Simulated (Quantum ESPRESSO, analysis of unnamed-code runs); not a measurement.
## Vibrations at H_i in MgS (Fm-3m) from displaced atoms (Quantum ESPRESSO)

Aim: the highest vibrational modes at H_i in MgS (Fm-3m), charge +1, from forces under small displacements. Model: a cell of 54 host atoms with 1 H put in.

Main program and level: Quantum ESPRESSO 7.5; Quantum ESPRESSO plane-wave DFT, PBEsol, GBRV 1.5 PBEsol potentials; relaxation and finite-displacement force constants of a defect supercell.

## 1. The structure

The cell holds 55 atoms: 27 Mg, 27 S and 1 H. Cell: a = 10.987 Å, b = 10.987 Å, c = 10.987 Å, α = 60.0°, β = 60.0°, γ = 60.0°. It derives from MgS. Nearest the centre at fractional (0.587, 0.413, 0.413): H55 at 0.03 Å, Mg45 at 1.24 Å, S28 at 1.35 Å, S26 at 2.87 Å, S44 at 2.88 Å, S22 at 2.88 Å, S40 at 2.89 Å, Mg47 at 2.91 Å. The cell carries charge +1.

The host's cell was relaxed beforehand at this level; the supercell's shortest repeat is 11.0 Å, and it is sampled at the zone centre.

## 2. Relaxation

Harmonic modes want a structure without forces; the start is slightly displaced and has no symmetry.

pw.in reads:

```
&CONTROL
  calculation = 'relax'
  prefix = 'pwscf'
  outdir = './tmp'
  pseudo_dir = './pseudo'
  tprnfor = .true.
  disk_io = 'low'
  nstep = 90
  forc_conv_thr = 0.00047
  etot_conv_thr = 0.0001
/
&SYSTEM
  ibrav = 0
  nat = 55
  ntyp = 3
  ecutwfc = 45
  ecutrho = 360
  nbnd = 224
  occupations = 'smearing'
  smearing = 'fd'
  degauss = 0.00073499
  tot_charge = 1
  nosym = .true.
/
&ELECTRONS
  conv_thr = 6d-08
  electron_maxstep = 100
  mixing_beta = 0.5
/
&IONS
  ion_dynamics = 'bfgs'
/
ATOMIC_SPECIES
Mg    24.3050 mg_pbesol_v1.4.uspp.F.UPF
S     32.0600 s_pbesol_v1.4.uspp.F.UPF
H      1.0080 h_pbesol_v1.4.uspp.F.UPF
CELL_PARAMETERS angstrom
   0.0000000000    7.7690787152    7.7690787152
   7.7690787152    0.0000000000    7.7690787152
   7.7690787152    7.7690787152    0.0000000000
ATOMIC_POSITIONS crystal
Mg     0.0000225679   -0.0005518543    0.0005542294
S      0.1661301885    0.1652885423    0.1663252979
Mg     0.0007605778   -0.0017108961    0.3351603505
S      0.1680830546    0.1659393314    0.4995293652
Mg    -0.0010282437    0.0009717663    0.6658984270
S      0.1642560203    0.1681937801    0.8331486632
Mg    -0.0011874478    0.3309648864   -0.0013023025
S      0.1659319357    0.5012584694    0.1649542996
Mg    -0.0027613716    0.3312355193    0.3357337916
S      0.1672492656    0.4996361702    0.4993237588
Mg     0.0000713052    0.3313727712    0.6656729485
S      0.1676920790    0.4974154556    0.8343562307
Mg     0.0003217671    0.6652181243    0.0013857518
S      0.1669427109    0.8331804346    0.1666038990
Mg     0.0025678908    0.6667222981    0.3309124488
S      0.1691050652    0.8311253753    0.4992208381
Mg     0.0032862455    0.6648521395    0.6672426871
S      0.1684530703    0.8326603621    0.8316908005
Mg     0.3341106215   -0.0009057152    0.0005412277
S      0.5000923013    0.1652698434    0.1693517653
Mg     0.3328128297    0.0007662246    0.3329593147
S      0.5003974380    0.1658904270    0.4984840865
Mg     0.3322935675   -0.0015156101    0.6699175479
S      0.4994682053    0.1633516350    0.8351141244
Mg     0.3349000229    0.3341936014   -0.0017545244
S      0.4986627824    0.5006255968    0.1673721233
Mg     0.3346324255    0.3312078402    0.3349757664
S      0.5005169522    0.4992498725    0.5001638024
Mg     0.3324371804    0.3342072414    0.6654118558
S      0.5021844265    0.4990765116    0.8334003857
Mg     0.3336737744    0.6656700290    0.0009500228
S      0.4995422782    0.8349174095    0.1671139634
Mg     0.3332844561    0.6634560761    0.3340515564
S      0.5008021457    0.8307936696    0.4986099914
Mg     0.3345390561    0.6638551103    0.6697949648
S      0.5012765614    0.8330086479    0.8324533516
Mg     0.6673162984    0.0007066352   -0.0010472278
S      0.8317571187    0.1680900035    0.1662471315
Mg     0.6658654786    0.0013028674    0.3320985954
S      0.8352860447    0.1650860958    0.4999240878
Mg     0.6658953931    0.0005422699    0.6662968235
S      0.8345199399    0.1661806061    0.8299622835
Mg     0.6678531771    0.3287755805    0.0004480627
S      0.8325386016    0.5022987539    0.1658289712
Mg     0.6662625286    0.3361492414    0.3307702568
S      0.8316136040    0.5011908707    0.5015926778
Mg     0.6669401560    0.3351809193    0.6645104206
S      0.8330421841    0.4987595074    0.8335256477
Mg     0.6672511156    0.6685092803   -0.0030513923
S      0.8344274146    0.8322649783    0.1674375201
Mg     0.6664808215    0.6657708565    0.3328884372
S      0.8326738462    0.8334137524    0.4999349479
Mg     0.6688153638    0.6677115095    0.6629601672
S      0.8332893762    0.8340285769    0.8313421191
H      0.5840685035    0.4155288969    0.4131241669
K_POINTS gamma
```

The run is started by

```bash
> OMP_NUM_THREADS=1 mpirun -n 4 pw.x -in pw.in > pw.out
```

Log:

```text
[shortened: banners, details of potentials and solvers, and blank lines are left out]
     gamma-point specific algorithms are used
     one sub-group per band group will be used
     scalapack distributed-memory algorithm (size of sub-group:  2*  2 procs)
     bravais-lattice index     =            0
     lattice parameter (alat)  =      20.7627  a.u.
     unit-cell volume          =    6329.0010 (a.u.)^3
     number of atoms/cell      =           55
     number of atomic types    =            3
     number of electrons       =       432.00
     number of Kohn-Sham states=          224
     kinetic-energy cutoff     =      45.0000  Ry
     charge density cutoff     =     360.0000  Ry
     scf convergence threshold =      6.0E-08
     mixing beta               =       0.5000
     number of iterations used =            8  plain     mixing
     energy convergence thresh.=      1.0E-04
     force convergence thresh. =      4.7E-04
     Exchange-correlation= SLA  PW   PSX  PSC
                           (   1   4  10   8   0   0   0)
     nstep                     =           90
     crystal axes: (cart. coord. in units of alat)
               a(1) = (   0.000000   0.707107   0.707107 )
               a(2) = (   0.707107   0.000000   0.707107 )
               a(3) = (   0.707107   0.707107   0.000000 )
     PseudoPot. # 1 for Mg read from file:
     mg_pbesol_v1.4.uspp.F.UPF
     Pseudo is Ultrasoft, Zval = 10.0
[...]
PseudoPot. # 2 for S  read from file:
     s_pbesol_v1.4.uspp.F.UPF
     Pseudo is Ultrasoft + core correction, Zval =  6.0
[...]
PseudoPot. # 3 for H  read from file:
     h_pbesol_v1.4.uspp.F.UPF
     Pseudo is Ultrasoft, Zval =  1.0
     atomic species   valence    mass     pseudopotential
     Mg               10.00    24.30500     Mg( 1.00)
     S                 6.00    32.06000     S ( 1.00)
     H                 1.00     1.00800     H ( 1.00)
     No symmetry found
     site n.     atom                  positions (alat units)
         1        Mg     tau(   1) = (   0.0000017   0.0004079  -0.0003743  )
         2        S      tau(   2) = (   0.2344864   0.2350815   0.2343484  )
         3        Mg     tau(   3) = (   0.2357844   0.2375320  -0.0006720  )
         4        S      tau(   4) = (   0.4705574   0.4720733   0.2361895  )
[...]
number of k points=     1  Fermi-Dirac smearing, width (Ry)=  0.0007
                       cart. coord. in units 2pi/alat
        k(    1) = (   0.0000000   0.0000000   0.0000000), wk =   2.0000000
     Dense  grid:   365191 G-vectors     FFT dimensions: ( 125, 125, 125)
     Smooth grid:   129154 G-vectors     FFT dimensions: (  90,  90,  90)
     starting charge     424.8929, renormalised to     432.0000
     Self-consistent Calculation
     iteration #  1     ecut=    45.00 Ry     beta= 0.50
     total energy              =   -4032.24465194 Ry
     estimated scf accuracy    <       4.61627912 Ry
     iteration #  2     ecut=    45.00 Ry     beta= 0.50
     total energy              =   -4033.20130784 Ry
     estimated scf accuracy    <       0.29274710 Ry
     iteration #  3     ecut=    45.00 Ry     beta= 0.50
     total energy              =   -4033.22984904 Ry
     estimated scf accuracy    <       0.07100470 Ry
[...]
[... 581 further cycles ...]
[...]
estimated scf accuracy    <       0.00000012 Ry
     iteration #  4     ecut=    45.00 Ry     beta= 0.50
     total energy              =   -4033.48230326 Ry
     estimated scf accuracy    <       0.00000001 Ry
     iteration #  5     ecut=    45.00 Ry     beta= 0.50
     total energy              =   -4033.48230326 Ry
     estimated scf accuracy    <          1.1E-09 Ry
     iteration #  6     ecut=    45.00 Ry     beta= 0.50
     End of self-consistent calculation
          k = 0.0000 0.0000 0.0000 ( 16156 PWs)   bands (ev):
   -68.1357 -68.1326 -68.1222 -68.1218 -68.1213 -68.1206 -68.0410 -68.0365
   -68.0357 -68.0077 -68.0073 -68.0072 -68.0065 -68.0052 -68.0051 -68.0039
   -68.0027 -67.9862 -67.9827 -67.9827 -67.9824 -67.9820 -67.9798 -67.9793
   -67.9591 -67.9583 -67.9200 -35.1169 -35.1140 -35.1074 -35.1064 -35.0910
[...]
the Fermi energy is     8.0386 ev
!    total energy              =   -4033.48230326 Ry
     estimated scf accuracy    <          1.5E-10 Ry
     smearing contrib. (-TS)   =       0.00000000 Ry
     internal energy E=F+TS    =   -4033.48230326 Ry
     The total energy is F=E-TS. E is the sum of the following terms:
     one-electron contribution =   -2647.88703290 Ry
     hartree contribution      =    1375.09240357 Ry
     xc contribution           =    -678.75803659 Ry
     ewald contribution        =   -2081.92963735 Ry
     convergence has been achieved in   6 iterations
     Forces acting on atoms (cartesian axes, Ry/au):
     atom    1 type  1   force =    -0.00002040    0.00000349    0.00014548
     atom    2 type  2   force =     0.00004664   -0.00003166   -0.00005512
     atom    3 type  1   force =     0.00001498    0.00000998    0.00000310
     atom    4 type  2   force =     0.00005715   -0.00003718    0.00000757
[...]
Total force =     0.001354     Total SCF correction =     0.000046
     Energy error            =      4.8E-06 Ry
     Gradient error          =      5.1E-04 Ry/Bohr
     number of scf cycles    =  82
     number of bfgs steps    =  81
     energy             old  =   -4033.4822984922 Ry
     energy             new  =   -4033.4823032641 Ry
     CASE: energy            _new < energy            _old
     new trust radius        =       0.0048100660 bohr
     new conv_thr            =       0.0000000006 Ry
ATOMIC_POSITIONS (crystal)
Mg               0.0016772838       -0.0022175601       -0.0018200000
S                0.1688959929        0.1649992497        0.1664685067
Mg               0.0017694210       -0.0020028219        0.3336070075
S                0.1693116306        0.1655310899        0.5013001305
[...]
Self-consistent Calculation
     iteration #  1     ecut=    45.00 Ry     beta= 0.50
     total energy              =   -4033.48230636 Ry
     estimated scf accuracy    <       0.00000220 Ry
     iteration #  2     ecut=    45.00 Ry     beta= 0.50
     total energy              =   -4033.48230668 Ry
     estimated scf accuracy    <       0.00000046 Ry
     iteration #  3     ecut=    45.00 Ry     beta= 0.50
     total energy              =   -4033.48230677 Ry
     estimated scf accuracy    <       0.00000008 Ry
     iteration #  4     ecut=    45.00 Ry     beta= 0.50
     total energy              =   -4033.48230677 Ry
     estimated scf accuracy    <       0.00000001 Ry
     iteration #  5     ecut=    45.00 Ry     beta= 0.50
     total energy              =   -4033.48230677 Ry
     estimated scf accuracy    <          9.9E-10 Ry
     iteration #  6     ecut=    45.00 Ry     beta= 0.50
     End of self-consistent calculation
          k = 0.0000 0.0000 0.0000 ( 16156 PWs)   bands (ev):
   -68.1349 -68.1336 -68.1216 -68.1216 -68.1214 -68.1206 -68.0413 -68.0358
   -68.0352 -68.0077 -68.0075 -68.0074 -68.0067 -68.0053 -68.0048 -68.0041
   -68.0033 -67.9866 -67.9829 -67.9823 -67.9822 -67.9815 -67.9795 -67.9792
   -67.9588 -67.9585 -67.9213 -35.1161 -35.1149 -35.1067 -35.1057 -35.0912
[...]
the Fermi energy is     8.0385 ev
!    total energy              =   -4033.48230677 Ry
     estimated scf accuracy    <          1.8E-10 Ry
     smearing contrib. (-TS)   =       0.00000000 Ry
     internal energy E=F+TS    =   -4033.48230677 Ry
     The total energy is F=E-TS. E is the sum of the following terms:
     one-electron contribution =   -2647.89043570 Ry
     hartree contribution      =    1375.09415620 Ry
     xc contribution           =    -678.75791755 Ry
     ewald contribution        =   -2081.92810973 Ry
     convergence has been achieved in   6 iterations
     Forces acting on atoms (cartesian axes, Ry/au):
     atom    1 type  1   force =    -0.00000442    0.00006572    0.00016716
     atom    2 type  2   force =     0.00004509   -0.00005195   -0.00005377
     atom    3 type  1   force =     0.00000170    0.00003430    0.00000027
     atom    4 type  2   force =     0.00006201   -0.00003791   -0.00000460
[...]
Total force =     0.001164     Total SCF correction =     0.000052
     Energy error            =      3.5E-06 Ry
     Gradient error          =      3.4E-04 Ry/Bohr
     bfgs converged in  83 scf cycles and  82 bfgs steps
     (criteria: energy <  1.0E-04 Ry, force <  4.7E-04 Ry/Bohr)
     End of BFGS Geometry Optimization
     Final energy             =   -4033.4823067743 Ry
Begin final coordinates
ATOMIC_POSITIONS (crystal)
Mg               0.0016772838       -0.0022175601       -0.0018200000
S                0.1688959929        0.1649992497        0.1664685067
Mg               0.0017694210       -0.0020028219        0.3336070075
S                0.1693116306        0.1655310899        0.5013001305
[...]
End final coordinates
   JOB DONE.
```

Run time: 1.7 h. Hardware: 4 MPI ranks of Intel Xeon Platinum 8259CL at 2.50GHz (Skylake/Cascade Lake), shared host; peak memory 2.4 GiB.

Step by step (22 of 83):

| step | energy less that of the first step (eV) |
| --- | --- |
| 0 | 0.0000 |
| 4 | -2.6408 |
| 8 | -2.8373 |
| 12 | -2.8636 |
| 16 | -2.8914 |
| 20 | -3.0388 |
| 23 | -3.1636 |
| 27 | -3.2376 |
| 31 | -3.2580 |
| 35 | -3.2632 |
| 39 | -3.2649 |
| 43 | -3.2658 |
| 47 | -3.2668 |
| 51 | -3.2705 |
| 55 | -3.2800 |
| 59 | -3.3044 |
| 62 | -3.3143 |
| 66 | -3.3204 |
| 70 | -3.3237 |
| 74 | -3.3256 |
| 78 | -3.3268 |
| 82 | -3.3271 |

The atoms that moved most (Å):

| atom | dx | dy | dz | length |
| --- | --- | --- | --- | --- |
| H55 | 0.226 | -1.055 | 0.003 | 1.079 |
| Mg45 | -0.239 | 0.188 | -0.020 | 0.304 |
| Mg33 | 0.156 | -0.212 | 0.022 | 0.264 |
| Mg47 | -0.045 | 0.158 | -0.018 | 0.165 |
| S26 | 0.090 | 0.134 | 0.003 | 0.161 |
| Mg35 | 0.109 | -0.051 | 0.011 | 0.121 |
| S28 | -0.085 | -0.066 | 0.000 | 0.107 |
| S38 | -0.092 | 0.033 | -0.001 | 0.097 |

From the first step to the last the energy fell by 3.327 eV, and the largest move was 1.08 Å (H55).

## 3. Displaced atoms

Forces at +u and −u give one row of force constants by a central difference; the threshold is tighter, since small differences of forces are read.

5 atoms, the light atom and those nearest to it (S26, S28, Mg33, Mg45 and H55) are moved by ±0.015 Å along x, y and z, one at a time: 30 runs. The first:

pw.in reads:

```
&CONTROL
  calculation = 'scf'
  prefix = 'pwscf'
  outdir = './tmp'
  pseudo_dir = './pseudo'
  tprnfor = .true.
  disk_io = 'low'
/
&SYSTEM
  ibrav = 0
  nat = 55
  ntyp = 3
  ecutwfc = 45
  ecutrho = 360
  nbnd = 224
  occupations = 'smearing'
  smearing = 'fd'
  degauss = 0.00073499
  tot_charge = 1
  nosym = .true.
/
&ELECTRONS
  conv_thr = 1d-09
  electron_maxstep = 100
  mixing_beta = 0.5
  startingpot = 'file'
  startingwfc = 'file'
/
ATOMIC_SPECIES
Mg    24.3050 mg_pbesol_v1.4.uspp.F.UPF
S     32.0600 s_pbesol_v1.4.uspp.F.UPF
H      1.0080 h_pbesol_v1.4.uspp.F.UPF
CELL_PARAMETERS angstrom
   0.0000000000    7.7690787152    7.7690787152
   7.7690787152    0.0000000000    7.7690787152
   7.7690787152    7.7690787152    0.0000000000
ATOMIC_POSITIONS crystal
Mg     0.0016772838   -0.0022175601   -0.0018200000
S      0.1688959929    0.1649992497    0.1664685067
[... 19 atom lines left out ...]
S      0.5052284494    0.1634645140    0.5006381977
[... 3 atom lines left out ...]
S      0.5007758628    0.4989459785    0.1825174248
[... 1 atom line left out ...]
S      0.5017793245    0.4980354727    0.4904363289
[... 15 atom lines left out ...]
S      0.8364082429    0.4944440150    0.1695416795
Mg     0.6924266403    0.3074120762    0.3287805235
[... 9 atom lines left out ...]
H      0.5018173416    0.4981796260    0.3595635445
K_POINTS gamma
```

Log:

```text
[shortened: banners, details of potentials and solvers, and blank lines are left out]
[banner, memory and clock lines left out]
     gamma-point specific algorithms are used
     one sub-group per band group will be used
     bravais-lattice index     =            0
     lattice parameter (alat)  =      20.7627  a.u.
     unit-cell volume          =    6329.0010 (a.u.)^3
     number of atoms/cell      =           55
     number of atomic types    =            3
     number of electrons       =       432.00
     number of Kohn-Sham states=          224
     kinetic-energy cutoff     =      45.0000  Ry
     charge density cutoff     =     360.0000  Ry
     scf convergence threshold =      1.0E-09
     mixing beta               =       0.5000
     number of iterations used =            8  plain     mixing
     Exchange-correlation= SLA  PW   PSX  PSC
                           (   1   4  10   8   0   0   0)
     crystal axes: (cart. coord. in units of alat)
[...]
The initial density is read from file :
     ./tmp/pwscf.save/charge-density
     Self-consistent Calculation
     iteration #  1     ecut=    45.00 Ry     beta= 0.50
     total energy              =   -4033.47846855 Ry
     estimated scf accuracy    <       0.01200338 Ry
     iteration #  2     ecut=    45.00 Ry     beta= 0.50
[...]
total energy              =   -4033.48226809 Ry
     estimated scf accuracy    <          2.2E-09 Ry
     iteration # 10     ecut=    45.00 Ry     beta= 0.50
[...]
k = 0.0000 0.0000 0.0000 ( 16156 PWs)   bands (ev):
   -68.1353 -68.1335 -68.1320 -68.1236 -68.1236 -68.1066 -68.0416 -68.0336
[...]
the Fermi energy is     8.0398 ev
!    total energy              =   -4033.48226809 Ry
     estimated scf accuracy    <          1.5E-10 Ry
[...]
convergence has been achieved in  10 iterations
     Forces acting on atoms (cartesian axes, Ry/au):
     atom    1 type  1   force =    -0.00008887    0.00014440    0.00016855
[...]
Total force =     0.003524     Total SCF correction =     0.000039
```

Wall time 88 s (4 MPI ranks); peak memory 2.1 GiB; 5.9 min of CPU time.

Force on H55 when it is itself moved (eV/Å):

| move | Fx | Fy | Fz |
| --- | --- | --- | --- |
| −x | 0.1053 | 0.0426 | -0.0017 |
| +x | -0.1011 | -0.0394 | -0.0013 |
| −y | 0.0412 | 0.1069 | -0.0017 |
| +y | -0.0408 | -0.0999 | -0.0014 |
| −z | 0.0049 | 0.0063 | 0.0159 |
| +z | 0.0053 | 0.0066 | -0.0189 |

The 30 runs took 49 min together.

## 4. The modes

The force constants among the moved atoms are symmetrised, corrected on the diagonal by the sum over all atoms, weighted by the masses and diagonalised.

Frequencies (cm⁻¹): 116, 168, 171, 177, 196, 205, 219, 220, 236, 256, 275, 293, 565, 1067, 1649.

The highest, neighbours within 1.3 cm⁻¹ together:

| mode (cm⁻¹) | modes | mostly on | share |
| --- | --- | --- | --- |
| 1649 | 1 | H55 | 0.95 |
| 1067 | 1 | H55 | 0.98 |
| 565 | 1 | H55 | 0.97 |
| 293 | 1 | 2 Mg atoms | 0.98 |
| 275 | 1 | 2 Mg atoms | 0.70 |
| 256 | 1 | 2 Mg atoms | 0.80 |
| 236 | 1 | 2 Mg atoms | 0.95 |
| 219 | 2 | 2 Mg atoms | 0.83 |

With one mass changed (modes that lie mostly on that atom and can be followed):

| atom | new mass (u) | mode (cm⁻¹) | with the new mass (cm⁻¹) | old over new |
| --- | --- | --- | --- | --- |
| H55 | 2.014 | 1649 | 1194 | 1.382 |
| H55 | 2.014 | 1067 | 761 | 1.402 |
| H55 | 2.014 | 565 | 406 | 1.393 |

## 5. Results

```yaml
atoms_displaced: 5
highest_modes: 1649, 1067, 565, 293 cm⁻¹
highest_mode_lies_on: H55, share 0.95
```

In words: The highest mode lies at 1649 cm⁻¹, with a share of 0.95 on H55. In the relaxed cell the nearest neighbours of H55 are S28 at 1.44 Å, S26 at 1.96 Å and Mg33 at 2.12 Å. A mass of 2.01 u on H55 moves the 1649 cm⁻¹ mode to 1194 cm⁻¹, a ratio of 1.382 against 1.414 for the atom alone on a fixed wall. The host's spectrum isn't part of this session; modes inside it are discrete here only because the other atoms are held. The runs told in this session's steps took 2.5 h of wall time together, on 4 MPI ranks. Limits: harmonic modes at zero temperature, one cell at the zone centre, and PBEsol's own bond lengths, which move frequencies by a few per cent; hydrogen in a bridge or a short hydrogen bond is strongly anharmonic, and modes on the outer displaced atoms depend on the cut.

[Logs are printed without paths, hosts, clocks, repeated set-up lines and the standing remarks that a program may print on its own settings, such as how far it seeks lower states.]

[Hosts, paths, dates, database ids (printed as entryN), source tags and the programs' standing remarks are cut or masked in the printed files.]
